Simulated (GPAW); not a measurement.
## Optical spectrum of SrO, level by level

How far do the settings move the optical read-outs of SrO? The cell comes from an older database entry, whose edges can differ from later determinations, mostly by under a per cent.

Calculated with GPAW 26.7.0; DFT, PBE, plane-wave PAW (GPAW data sets), scalar-relativistic, RPA, optical limit.

Report form: the programs' logs are mostly left out.

The database entry behind the starting cell differs from later determinations by our own check (about 0.5 % short), so it need not match the best structure at ambient conditions.

## 1. Starting point

It takes space group Fm-3m (No. 225, cubic). The conventional cell has a = 5.133 Å, b = 5.133 Å, c = 5.133 Å, α = 90.00°, β = 90.00°, γ = 90.00°. Sr has 6 O at 2.57 Å nearest. O has 6 Sr at 2.57 Å nearest. Farther neighbours and most contacts between anions are not listed.

## 2. Ground state

The self-consistent density comes first; it also tells whether there is a gap, which decides the occupations and the need for a Drude term.

This step: DFT, PBE, plane-wave PAW (GPAW data sets), scalar-relativistic, ground state (GPAW 26.7.0).

gs.py

```python
from ase import Atoms
from ase.dft.bandgap import bandgap
from gpaw import GPAW, PW, FermiDirac

atoms = Atoms(['Sr', 'O'],
              cell=[[0.000000000000, 2.566300000000, 2.566300000000],
                    [2.566300000000, 0.000000000000, 2.566300000000],
                    [2.566300000000, 2.566300000000, 0.000000000000]],
              scaled_positions=[[0.500000000000, 0.500000000000, 0.500000000000],
                                [0.000000000000, 0.000000000000, 0.000000000000]],
              pbc=[True, True, True])
atoms.calc = GPAW(mode=PW(500), xc='PBE', kpts={'size': (8, 8, 8), 'gamma': True},
                  occupations=FermiDirac(0.05), maxiter=150, txt='gs.txt')
print('energy (eV)', atoms.get_potential_energy())
print('Fermi level (eV)', atoms.calc.get_fermi_level())
print('valence electrons', atoms.calc.get_number_of_electrons())
print('gap (eV)', bandgap(atoms.calc, output=None)[0])
print('direct gap (eV)', bandgap(atoms.calc, direct=True, output=None)[0])
atoms.calc.write('gs.gpw')
```

Run with:

```bash
$ OMP_NUM_THREADS=1 python gs.py
```

Elapsed: 4.5 s, on 1 thread of Arm Neoverse V2, shared host; peak memory 0.13 GiB.

Numbers from this step:

```
energy                 : -11.87 eV
Fermi energy           : 6.178 eV
gap on the k-mesh      : 3.362 eV
direct gap on the mesh : 3.424 eV
electrons              : 16
```

There is a gap, 3.36 eV on this mesh (points off the mesh can give less), so no carriers' term is needed.

## 3. Bands for the response

The response needs many more empty bands than the density does.

This step: DFT, PBE, plane-wave PAW (GPAW data sets), scalar-relativistic, bands at fixed density (GPAW 26.7.0).

nscf.py

```python
from ase.dft.bandgap import bandgap
from gpaw import GPAW, FermiDirac

calc = GPAW('gs.gpw').fixed_density(kpts={'size': (12, 12, 12), 'gamma': True}, nbands=33, convergence={'bands': 27},
                                    occupations=FermiDirac(0.001), txt='nscf.txt')
print('gap (eV)', bandgap(calc, output=None)[0])
print('direct gap (eV)', bandgap(calc, direct=True, output=None)[0])
print('top band over the Fermi level (eV)', min(calc.get_eigenvalues(kpt=k)[26] for k in range(len(calc.get_ibz_k_points()))) - calc.get_fermi_level())
calc.write('full.gpw', mode='all')
```

Run with:

```bash
$ OMP_NUM_THREADS=1 python nscf.py
```

Wall time 23 s (1 thread); peak memory 0.18 GiB.

## 4. Dielectric function, RPA

Local fields let the induced charge screen the field inside the cell, which as a rule lowers ε, most along directions where the density is uneven.

This step: DFT, PBE, plane-wave PAW (GPAW data sets), scalar-relativistic, RPA, optical limit (GPAW 26.7.0).

df.py

```python
from gpaw.response.df import DielectricFunction

df = DielectricFunction('full.gpw', frequencies={'type': 'nonlinear', 'domega0': 0.03, 'omega2': 8},
                        ecut=60,
                        eta=0.15,
                        nbands=27,
                        txt='df.txt')
for direction in ['x']:
    df.get_dielectric_function(xc='RPA', direction=direction, filename=f'df_{direction}.csv')
```

Run with:

```bash
$ OMP_NUM_THREADS=1 python df.py
```

Run time: 5 s. Hardware: 1 thread; peak memory 0.21 GiB.

Numbers from this step:

- electronic dielectric constant ε∞, mean over x, y and z (by symmetry where fewer were run): 3.576
- main peak of Im epsilon, first axis: 9.379 eV
- centre of weight of the strongest loss peak in the window: 15.08 eV

Values under the direct gap are tails of Lorentzian lines. Table of Im ε, E ∥ x by photon energy; read off at these points:

photon energy (eV), Im ε, E ∥ x and a bar:
```
     0.00       0.00 
     0.50       0.01 
     1.00       0.01 
     1.50       0.02 
     2.00       0.04 
     2.50       0.06 
     3.00       0.11 #
     3.50       0.44 ###
     4.00       1.14 #######
     4.50       1.86 ###########
     5.00       1.80 ###########
     5.50       1.94 ############
     6.00       2.59 ################
     6.50       2.66 ################
     7.00       2.94 ##################
     7.50       3.50 ######################
     7.61       3.63 ######################
     8.00       3.55 ######################
     8.50       2.87 ##################
     9.00       3.36 #####################
     9.35       4.88 ##############################
     9.50       4.66 #############################
    10.00       3.51 ######################
    10.50       2.97 ##################
    11.00       2.28 ##############
    11.50       1.70 ##########
    12.00       1.23 ########
    12.50       0.82 #####
    13.00       0.75 #####
    13.43       1.61 ##########
    13.50       1.59 ##########
    14.00       1.33 ########
    14.50       1.25 ########
    15.00       0.85 #####
    15.50       0.51 ###
    16.00       0.42 ###
    16.50       0.47 ###
    17.00       0.68 ####
    17.50       0.69 ####
    18.00       0.75 #####
    18.50       0.86 #####
    18.85       0.92 ######
    19.00       0.89 #####
    19.50       0.80 #####
    20.00       0.71 ####
    20.50       0.70 ####
    21.00       0.69 ####
    21.50       0.86 #####
```

## 5. ALDA kernel

ALDA on top of RPA lets exchange and correlation respond too.

This step: DFT, PBE, plane-wave PAW (GPAW data sets), scalar-relativistic, linear-response TDDFT with the ALDA kernel, optical limit (GPAW 26.7.0).

Changes to df.py since step 4:

```diff
@@ -8,2 +8,2 @@
 for direction in ['x']:
-    df.get_dielectric_function(xc='RPA', direction=direction, filename=f'df_{direction}.csv')
+    df.get_dielectric_function(xc='ALDA', direction=direction, filename=f'df_{direction}.csv')
```

Run with:

```bash
$ OMP_NUM_THREADS=1 python df.py
```

The job ended after 5.8 s (1 thread; peak memory 0.47 GiB).

This step gave:

* electronic dielectric constant ε∞, mean over x, y and z (by symmetry where fewer were run): 3.676
* main peak of Im epsilon, first axis: 9.377 eV
* centre of weight of the strongest loss peak in the window: 12.28 eV

The runs together. The Im ε by photon energy; read off at these points:

```tsv
photon energy (eV)	base run	ALDA kernel
0.00	0	0
0.50	0.00708	0.00747
1.00	0.0149	0.0157
1.50	0.0245	0.0260
2.00	0.0380	0.0403
2.50	0.0604	0.0643
3.00	0.114	0.122
3.50	0.438	0.475
4.00	1.14	1.25
4.50	1.86	2.02
5.00	1.80	1.95
5.50	1.94	2.09
6.00	2.59	2.73
6.50	2.66	2.80
7.00	2.94	3.04
7.50	3.50	3.58
7.61	3.63	3.66
8.00	3.55	3.49
8.50	2.87	2.73
9.00	3.36	3.37
9.35	4.88	4.88
9.50	4.66	4.64
10.00	3.51	3.56
10.50	2.97	3.13
11.00	2.28	2.43
11.50	1.70	1.75
12.00	1.23	1.24
12.50	0.818	0.837
13.00	0.751	0.781
13.43	1.61	1.65
13.50	1.59	1.62
14.00	1.33	1.33
14.50	1.25	1.23
15.00	0.854	0.839
15.50	0.509	0.508
16.00	0.418	0.425
16.50	0.474	0.515
17.00	0.677	0.751
17.50	0.690	0.747
18.00	0.749	0.835
18.50	0.862	0.979
18.85	0.916	1.03
19.00	0.890	1.01
19.50	0.804	0.945
20.00	0.709	0.847
20.50	0.703	0.860
21.00	0.688	0.862
21.50	0.862	1.09
```

ε∞ goes from 3.58 to 3.68, the main peak stays at 9.38 eV and the centre of weight of the strongest loss peak goes from 15.1 to 12.3 eV, at about the same cost with the bands' step included (this step alone took 5.8 s, against 5 s).

The most distinct maxima of the Im ε (base run) lie at 7.61, 9.35 and 13.43 eV, the highest at 9.35 eV. 

## 6. Results

| Quantity | Value |
| --- | --- |
| electronic dielectric constant ε∞, mean over x, y and z (by symmetry where fewer were run) (RPA) | 3.58 |
| main peak of Im epsilon, first axis | 9.38 eV |
| centre of weight of the strongest loss peak in the window, first axis | 15.1 eV |

ε∞ moves in “ALDA kernel” (+3 %). On the mesh the gap is 3.36 eV and the least direct gap 3.42 eV, so on this mesh the band edges lie at different points. In the base spectrum excitons and phonon-assisted transitions are missing; PBE gaps are as a rule too small, which pulls the onset down and ε∞ up. The sum runs over mesh points, so small or evenly spaced maxima can still be ripples of the mesh. In this version of GPAW the matrix elements of the optical limit are incomplete, which can lower ε − 1 by up to a tenth where first-row anions or d states rule, and shift it by more in d metals.

[Machine, clock and banner lines and Python warnings are left out of the logs.]

[Logs are printed without paths, hosts, clocks, repeated set-up lines and the standing remarks that a program may print on its own settings, such as how far it seeks lower states.]

[Hosts, paths, dates, database ids (printed as entryN), source tags and the programs' standing remarks are cut or masked in the printed files.]
